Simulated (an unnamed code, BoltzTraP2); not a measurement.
## Band extrema and thermoelectric coefficients of Cs2O

Aim: where do the bands of Cs2O have their extrema, how heavy are electrons and holes, and what Seebeck coefficient follows?

Method: DFT LDA, scalar-relativistic, plane waves, PAW, in the unnamed code.

This is a report of a sequence of runs, with most program output left out.

### Step 1. Starting point

The structure is trigonal, space group R-3m (No. 166). Conventional cell: a = 4.256 Å, b = 4.256 Å, c = 18.990 Å, α = 90.00°, β = 90.00°, γ = 120.00°. Nearest to Cs lie 3 O at 2.86 Å. Nearest to O lie 6 Cs at 2.86 Å. Farther neighbours and most contacts between anions are not listed.

### Step 2. A first look on a coarse mesh

A coarse mesh with broad smearing shows cheaply whether there is a gap and how far the cell is from rest. The later settings follow from it.

input.yaml reads:

```yaml
crystal:
  lattice:
    - [2.128, 1.228601, 6.33]
    - [-2.128, 1.228601, 6.33]
    - [0.0, -2.457203, 6.33]
  atoms:
    - { symbol: Cs, position: [0.256, 0.256, 0.256] }
    - { symbol: Cs, position: [0.744, 0.744, 0.744] }
    - { symbol: O, position: [1.0, 0.0, 0.0] }
kpoints:
  mp_grid: { grid: [6, 6, 6] }
hamiltonian:
  xc: lda
scf:
  occupations: { method: gaussian, width: 0.1 }
output:
  forces: true
  stress: true
  eigenvalues: true
```

Run with:

```
dft run input.yaml --threads 2 --pin off --max-ram 5120MiB --backend cpu --events-out ev --progress --plain --runs-dir out
```

Run time: 1.9 s. Hardware: 2 threads of Arm Neoverse V2, shared host; peak memory 0.34 GiB.

Numbers from this step:

```
free energy                         : -11565.8420 eV
pressure                            : -2.162 GPa
energy per atom                     : -3855.2807 eV
volume per atom                     : 33.10 Å³
VBM k                               : 0, 0, -0.5
CBM k                               : 0, 0, 0
gap on the ground-state mesh        : 0.9417 eV
direct gap on the ground-state mesh : 1.577 eV
```

Force by atom:

```tsv
atom	x (eV/Å)	y (eV/Å)	z (eV/Å)	size
Cs1	0.000	0.000	0.255	0.255
Cs2	0.000	0.000	-0.255	0.255
O3	0.000	0.000	0.000	0.000
```

The cell starts stretched (-2.2 GPa), and the mesh shows a gap of 0.94 eV.

### Step 3. Relaxation

Gaps and masses hang on the geometry, which is therefore relaxed at this level first.

input.yaml, the sections that differ from step 2:

```yaml
kpoints:
  mp_grid: { grid: [9, 9, 9] }
scf:
  occupations: { method: gaussian, width: 0.02 }
output:
  forces: true
  stress: true
  eigenvalues: true
  write_density: true
  write_potential: true
  elf: true
  volumetric_format: npy
relax:
  adjacent_minimum: "off"
  f_tol: 0.005
  max_steps: 80
  cell: { stress_tol: 0.05 }
# crystal, hamiltonian: as in step 2
```

Run time: 42 s. Hardware: 2 threads; peak memory 0.43 GiB.

The steps of the relaxation:

```tsv
step	energy less that of the first step (eV)	largest force component (eV/Å)	pressure (GPa)	volume (Å³)
1	0.0000	0.2549	-2.16	99.30
2	0.0882	0.9148	2.88	91.82
3	-0.0606	0.0406	-0.93	94.24
4	-0.0844	0.0104	0.10	89.28
5	-0.0868	0.0170	0.13	89.44
6	-0.0879	0.0049	0.00	90.19
7	-0.0877	0.0027	0.01	90.35
8*	-0.0830	0.0022	-0.09	90.35
9	-0.0838	0.0031	0.00	89.88
10*	-0.0833	0.0032	-0.01	89.88
```

Relaxation steps marked * repeat the geometry before them on a plane-wave basis chosen anew for their cell, so energy and pressure can jump there. Relaxation step 2 was tried and not accepted.

Forces are held to the 12 operations that the run works with; a distortion that breaks them can't arise in this run.

```tsv
conventional cell, symmetrised	before	after	change
a (Å)	4.256	4.004	-5.9 %
b (Å)	4.256	4.004	-5.9 %
c (Å)	18.990	19.419	+2.3 %
volume (Å³/atom)	33.10	29.96	-9.5 %
```

Final coordinates:

```xyz
3
Lattice="2.0021 1.1559 6.4729 -2.0021 1.1559 6.4729 0.0000 -2.3119 6.4729" Properties=species:S:1:pos:R:3 pbc="T T T"
Cs    0.0000    0.0000    4.9616
Cs    0.0000    0.0000   14.4570
O     2.0021    1.1559    6.4729
```

This step gave:

| Property | Result |
| --- | --- |
| free energy | -11565.9253 eV |
| pressure | -0.008984 GPa |
| energy per atom | -3855.3084 eV |
| volume per atom | 29.96 Å³ |
| VBM k | 0, 0, 0.4444 |
| gap on the ground-state mesh | 1.326 eV |
| direct gap on the ground-state mesh | 1.984 eV |

Electrostatic potential energy in the ac plane of the conventional cell at fractional y = 0.000, with atoms of Cs and O within 0.2 Å of it. With pseudopotentials it is smooth inside the atoms' cores, unlike the true potential.

Ten even steps from '0' (-18 eV) to '9' (12 eV), each cell a mean:
```
23799988899953
99998766678999
99988777778899
88888888888888
55688888888765
00036888875100
00026899985100
55789999999765
99999999999999
99888766678899
99888777778889
99988888888999
99988888888899
99888766778889
99988776778899
99999999999999
34578999998643
10026899874001
00147888886200
67788888888877
88888888888888
99988766778899
99998766778999
01699988999931
```
Columns run along a (4.0 Å; values clipped at the 3rd and 97th percentile), rows up along c (19.4 Å), edges of the conventional cell, whose origin can differ from the input's. Atoms in or near the plane, at fractional coordinates: Cs at (0.00, 0.26), Cs at (0.00, 0.74), O at (0.00, 0.00).

ELF in the ac plane of the conventional cell at fractional y = 0.000, with atoms of Cs and O within 0.2 Å of it. It is the smooth field of the valence electrons, not physical close to the nuclei.

Values, 24 rows by 14 columns, each cell a mean:
```
0.70 0.74 0.68 0.45 0.21 0.16 0.21 0.24 0.18 0.14 0.28 0.57 0.73 0.73
0.36 0.28 0.18 0.16 0.34 0.58 0.74 0.78 0.70 0.49 0.22 0.13 0.21 0.33
0.03 0.03 0.06 0.19 0.45 0.66 0.76 0.78 0.73 0.59 0.33 0.11 0.04 0.03
0.10 0.08 0.06 0.06 0.10 0.18 0.25 0.27 0.22 0.14 0.07 0.06 0.07 0.09
0.70 0.68 0.62 0.49 0.30 0.12 0.04 0.02 0.06 0.19 0.39 0.56 0.65 0.69
0.36 0.56 0.80 0.86 0.72 0.38 0.09 0.04 0.18 0.54 0.81 0.86 0.71 0.44
0.39 0.55 0.79 0.78 0.51 0.21 0.09 0.08 0.11 0.31 0.67 0.83 0.71 0.46
0.66 0.59 0.44 0.25 0.15 0.20 0.30 0.34 0.25 0.15 0.16 0.32 0.52 0.64
0.05 0.04 0.04 0.06 0.11 0.16 0.20 0.21 0.19 0.14 0.09 0.05 0.04 0.04
0.01 0.02 0.07 0.21 0.38 0.50 0.56 0.57 0.54 0.46 0.32 0.15 0.05 0.02
0.02 0.03 0.10 0.28 0.49 0.62 0.68 0.70 0.66 0.58 0.41 0.20 0.07 0.02
0.02 0.02 0.03 0.06 0.11 0.15 0.18 0.18 0.17 0.14 0.09 0.05 0.03 0.02
0.02 0.02 0.05 0.10 0.18 0.24 0.28 0.29 0.27 0.22 0.14 0.07 0.03 0.02
0.02 0.03 0.11 0.31 0.53 0.66 0.72 0.73 0.70 0.62 0.44 0.20 0.06 0.02
0.01 0.02 0.06 0.17 0.30 0.39 0.45 0.47 0.43 0.36 0.24 0.11 0.04 0.01
0.11 0.09 0.06 0.06 0.11 0.17 0.22 0.23 0.20 0.15 0.09 0.06 0.07 0.10
0.76 0.72 0.59 0.36 0.17 0.16 0.26 0.30 0.23 0.16 0.24 0.47 0.65 0.75
0.23 0.44 0.77 0.84 0.61 0.26 0.08 0.06 0.14 0.39 0.73 0.84 0.65 0.31
0.53 0.67 0.83 0.84 0.69 0.36 0.08 0.03 0.16 0.50 0.78 0.85 0.78 0.60
0.58 0.55 0.48 0.35 0.20 0.08 0.03 0.03 0.05 0.11 0.26 0.41 0.51 0.57
0.05 0.04 0.04 0.07 0.16 0.28 0.37 0.39 0.34 0.23 0.11 0.05 0.04 0.04
0.05 0.04 0.06 0.19 0.48 0.70 0.80 0.82 0.77 0.63 0.35 0.12 0.05 0.05
0.49 0.41 0.26 0.15 0.26 0.49 0.67 0.71 0.60 0.39 0.20 0.19 0.33 0.46
0.61 0.74 0.75 0.53 0.23 0.11 0.12 0.14 0.12 0.15 0.36 0.65 0.76 0.69
```
Columns run along a (4.0 Å), rows up along c (19.4 Å), edges of the conventional cell, whose origin can differ from the input's. Atoms in or near the plane, at fractional coordinates: Cs at (0.00, 0.26), Cs at (0.00, 0.74), O at (0.00, 0.00).

Valence density in the ac plane of the conventional cell at fractional y = 0.000, with atoms of Cs and O within 0.2 Å of it. It is the smooth field of the valence electrons, not physical close to the nuclei.

Ten steps, logarithmic in the rise over the least value, from '0' (0.0 e/Å³) to '9' (4.8 e/Å³), each cell a mean:
```
98642222223578
32223344432222
00012334332100
00000111110000
44321000012344
56654210134666
56654211234666
54432222222344
00112233321100
00123344432100
00012334332100
00000111110000
00001111110000
00112344432100
00112344432100
11112233321111
55432222223455
46664211235665
66653210124666
33321000001233
00001111111000
00112344432100
43323344432234
99743222223589
```
Columns run along a (4.0 Å), rows up along c (19.4 Å), edges of the conventional cell, whose origin can differ from the input's. Atoms in or near the plane, at fractional coordinates: Cs at (0.00, 0.26), Cs at (0.00, 0.74), O at (0.00, 0.00).

### Step 4. Relaxation

This relaxation starts from the cell in which the run before ended, with a plane-wave basis chosen for that cell.

input.yaml, the sections that differ from step 3:

```yaml
crystal:
  lattice:
    - [2.0021432869, 1.1559377952, 6.4728782977]
    - [-2.0021432869, 1.1559377952, 6.4728782977]
    - [0.0, -2.3118761018, 6.4728782064]
  atoms:
    - { symbol: Cs, position: [0.2555084155, 0.2555084155, 0.2555084155] }
    - { symbol: Cs, position: [0.7444915845, 0.7444915845, 0.7444915845] }
    - { symbol: O, position: [1.0, 0.0, 0.0] }
output:
  forces: true
  stress: true
  eigenvalues: true
# kpoints, hamiltonian, scf, relax: as in step 3
```

Elapsed: 7.2 s, on 2 threads; peak memory 0.41 GiB; 14 s of CPU time.

Little changed from the start: no atom moved by 0.005 Å and no cell edge by 0.1 %.

Numbers from this step:

* pressure: -0.008993 GPa

### Step 5. Tight relaxation

The runs that follow take small differences, which need a base closer to rest than an ordinary relaxation gives.

input.yaml, the sections that differ from step 4:

```yaml
scf:
  occupations: { method: fixed }
output:
  forces: true
  stress: true
  eigenvalues: true
  write_density: true
  write_potential: true
  elf: true
  volumetric_format: npy
relax:
  adjacent_minimum: "off"
  f_tol: 0.001
  max_steps: 60
  cell: { stress_tol: 0.01 }
# crystal, kpoints, hamiltonian: as in step 4
```

The job ended after 14 s (2 threads; peak memory 0.42 GiB; 28 s of CPU time).

Little changed from the start: no atom moved by 0.005 Å and no cell edge by 0.1 %.

This step gave:

```yaml
pressure: -3.57e-4 GPa
```

ELF in the ac plane of the conventional cell at fractional y = 0.333, with atoms of Cs and O within 0.2 Å of it. It is the smooth field of the valence electrons, not physical close to the nuclei.

Ten even steps from '_' (0.01) to '@' (0.86), each cell a mean:
```
..::::::....________________
++******++==::__________..--
**##%%####++--__________::==
....::......________________
::------::..______________..
##%%%%%%##++--__________::++
==++++++==--..__________..::
..::::::....______....______
..::--::..::==##%%%%%%##++::
==..____--##@@%%==::--##@@%%
++..____==%%@@@@##****@@@@%%
..________::==++******++==::
::--====::..______________..
##@@@@@@##++::__________..==
==##%%##++::..--==++++--..::
..........--**%%%%##%%%%##--
..::::::..::++%%%%%%%%%%**--
++%%@@%%**--....--==--::..::
##%%@@%%##==..__________..--
..::--::..________..________
..______..--++####%%%%##**==
++..____==%%@@@@++==++%%@@@@
--..____::**@@@@**==++%%@@##
..------....::++######++--..
```
Columns run along a (4.0 Å), rows up along c (19.4 Å), edges of the conventional cell, whose origin can differ from the input's. Atoms in or near the plane, at fractional coordinates: Cs at (0.67, 0.59), Cs at (0.67, 0.08), O at (0.67, 0.33).

Electrostatic potential energy in the ac plane of the conventional cell at fractional y = 0.333, with atoms of Cs and O within 0.2 Å of it. With pseudopotentials it is smooth inside the atoms' cores, unlike the true potential.

Ten even steps from '0' (-18 eV) to '9' (12 eV), each cell a mean:
```
99999999999999
76667888999988
77777888999888
88888889999988
88888889999988
76667888999888
77677889999988
99999999989999
99999875333468
89998610011015
88888741000036
88888887767788
88888888888888
76667889999988
76667899999998
99889995101499
98889997323699
76667899999998
77777889999988
88888888888888
88888876555678
88888620000015
89998620000015
99999986555678
```
Columns run along a (4.0 Å; values clipped at the 3rd and 97th percentile), rows up along c (19.4 Å), edges of the conventional cell, whose origin can differ from the input's. Atoms in or near the plane, at fractional coordinates: Cs at (0.67, 0.59), Cs at (0.67, 0.08), O at (0.67, 0.33).

Valence density in the ac plane of the conventional cell at fractional y = 0.333, with atoms of Cs and O within 0.2 Å of it. It is the smooth field of the valence electrons, not physical close to the nuclei.

Ten steps, logarithmic in the rise over the least value, from '0' (0.0 e/Å³) to '9' (4.7 e/Å³), each cell a mean:
```
23332211000011
34443321000012
33433210000012
11111000000000
11111100000001
34443210000012
34443210000012
23332211111111
22222235555543
31112466645665
21012456666654
00000123333321
11111100000001
34443211000112
34443323344322
22222347999753
22222346898753
34443322232222
33433210000012
11111000000000
10001134444432
21012456656664
32112456656664
22222234454432
```
Columns run along a (4.0 Å), rows up along c (19.4 Å), edges of the conventional cell, whose origin can differ from the input's. Atoms in or near the plane, at fractional coordinates: Cs at (0.67, 0.59), Cs at (0.67, 0.08), O at (0.67, 0.33).

### Step 6. Bands over the whole zone

Transport needs the bands over the whole zone. They are solved at fixed density on 18×18×18 points, with empty bands.

input.yaml reads:

```yaml
crystal:
  lattice:
    - [2.0021036074, 1.1559148862, 6.4736524234]
    - [-2.0021036074, 1.1559148862, 6.4736524234]
    - [0.0, -2.3118302838, 6.4736523321]
  atoms:
    - { symbol: Cs, position: [0.2555401197, 0.2555401197, 0.2555401197] }
    - { symbol: Cs, position: [0.7444598803, 0.7444598803, 0.7444598803] }
    - { symbol: O, position: [1.0, 0.0, 0.0] }
kpoints:
  mp_grid: { grid: [9, 9, 9] }
  band_path:
    path:
      - [[0.0, 0.0, 0.0], [0.5, 0.5, 0.5], [0.8120783, 0.1879217, 0.5]]
      - [[0.5, -0.1879217, 0.1879217], [0.5, 0.0, 0.0], [0.0, 0.0, 0.0], [0.34396085, -0.34396085, 0.0]]
      - [[0.65603915, 0.0, 0.34396085], [0.5, 0.0, 0.5], [0.0, 0.0, 0.0]]
    npoints: 8
hamiltonian:
  xc: lda
scf:
  occupations: { method: gaussian, width: 0.01 }
  n_extra_bands: 9
output:
  eigenvalues: true
  boltztrap: { nscf_kmesh: [18, 18, 18] }
checkpoint:
  read: start.run
  write: ck
  compress: false
  write_wavefunctions: false
  write_every: 100000
```

It took 18 s on 2 threads; peak memory 0.7 GiB.

The electronic bands at the labelled points (eV, zero at the Fermi level of the run; v1 is the highest filled band, c1 the lowest empty one):

```tsv
point	v3	v2	v1	c1	c2	c3	c4
Γ	-1.66	-1.32	-1.32	0.66	3.06	4.67	4.67
halfway	-1.71	-1.31	-1.31	1.19	2.89	4.28	4.86
T	-1.73	-1.31	-1.31	2.03	2.44	3.96	4.94
halfway	-1.33	-1.04	-0.97	1.97	2.98	3.02	4.27
H2	-1.14	-0.82	-0.80	2.67	2.78	3.13	4.82
jump to H0	-1.14	-0.82	-0.80	2.67	2.78	3.13	4.82
halfway	-1.01	-0.96	-0.77	2.53	3.06	3.59	3.98
L	-1.32	-0.93	-0.64	2.53	2.68	3.40	4.08
halfway	-1.40	-1.09	-1.02	1.85	3.23	3.70	4.09
Γ	-1.66	-1.32	-1.32	0.66	3.06	4.67	4.67
halfway	-1.19	-1.19	-0.95	2.14	3.51	3.52	3.80
S0	-1.07	-0.88	-0.79	2.63	2.81	3.25	4.68
jump to S2	-1.07	-0.88	-0.79	2.63	2.81	3.25	4.68
halfway	-1.11	-1.09	-0.83	2.00	2.50	2.90	4.95
F	-1.36	-1.05	-0.84	1.66	2.04	2.82	5.47
halfway	-1.55	-1.11	-1.00	2.07	2.81	3.58	4.67
Γ	-1.66	-1.32	-1.32	0.66	3.06	4.67	4.67
```

The path shows an indirect gap of 1.30 eV (valence top at L, conduction bottom at Γ). The least direct gap is 1.98 eV.

### Step 7. Effective masses

The curvature is taken from levels at small steps around each extremum, in 13 directions and at two step lengths.

input.yaml, the sections that differ from step 6:

```yaml
kpoints:
  mp_grid: { grid: [9, 9, 9] }
output:
  eigenvalues: true
  eigenstates:
    kpoints:
      - [0.0, 0.0, 0.0]
      - [0.002549157, -0.002549157, 0.0]
      - [0.001471757, 0.001471757, -0.002943514]
      - [0.00824251, 0.00824251, 0.00824251]
      - [0.002843216, -0.000761838, -0.002081379]
      - [0.000761838, -0.002843216, 0.002081379]
      - [0.007630861, 0.004025808, 0.005828335]
      - [-0.004025808, -0.007630861, -0.005828335]
      [... 151 more points cut here ...]
# crystal, hamiltonian, scf, checkpoint: as in step 6
```

The job ended after 7.4 s (2 threads; peak memory 0.4 GiB).

Numbers from this step:

```yaml
gap: 1.299 eV
least_direct_gap_at_the_extrema: 1.984 eV
```

Principal masses from central differences at 0.008 and 0.03 1/Å; none where several bands meet, where no mass tensor could be fitted or where the gap at the point is too small for a parabola. Band extrema:

```tsv
band	point	k1	k2	k3	valleys in the zone	degeneracy	E - E_VBM (eV)	direct gap there (eV)	m1 (m_e)	m2 (m_e)	m3 (m_e)	DOS mass of one valley (m_e)	conductivity mass (m_e)	non-parabolicity (1/eV)
conduction	Γ	0	0	0	1	1	1.299	1.984	0.309	0.309	0.376	0.33	0.329	-
conduction	F	0	-0.5	-0.5	3	1	2.294	2.499	0.385	0.632	0.986	0.622	0.578	-
valence	L	0	0	-0.5	3	1	0	3.162	0.884	2.12	2.56	1.69	1.5	-
```

Cartesian directions of the cell. Directional masses, by row:

```tsv
band	point	branch from the edge	offset from the edge (eV)	m along 100 (m_e)	m along 010 (m_e)	m along 001 (m_e)	m along 110 (m_e)	m along 101 (m_e)	m along 011 (m_e)	m along 111 (m_e)
conduction	Γ	1	0	0.309	0.309	0.376	0.309	0.34	0.34	0.329
conduction	F	1	0	0.653	0.639	0.477	0.658	0.85	0.684	0.961
valence	L	1	0	2.54	1.72	0.978	2.04	1.43	1.78	2.03
```

The band alignment (eV, zero at the valence-band maximum):

```tsv
	energy (eV)
conduction Γ	1.30
conduction F	2.29
valence L	0.00
```

The refined gap is 1.299 eV, 27 meV under the value on the ground-state mesh, which misses an extremum. Spin–orbit coupling is left out, and with these heavy atoms it can move the edges and change the masses.

(Part 1 of 2 ends here.)

[Launcher and loader lines and one remark on files are left out of these logs.]

[Logs are printed without paths, hosts, clocks, repeated set-up lines and the standing remarks that a program may print on its own settings, such as how far it seeks lower states.]

[Hosts, paths, dates, database ids (printed as entryN), source tags and the programs' standing remarks are cut or masked in the printed files.]
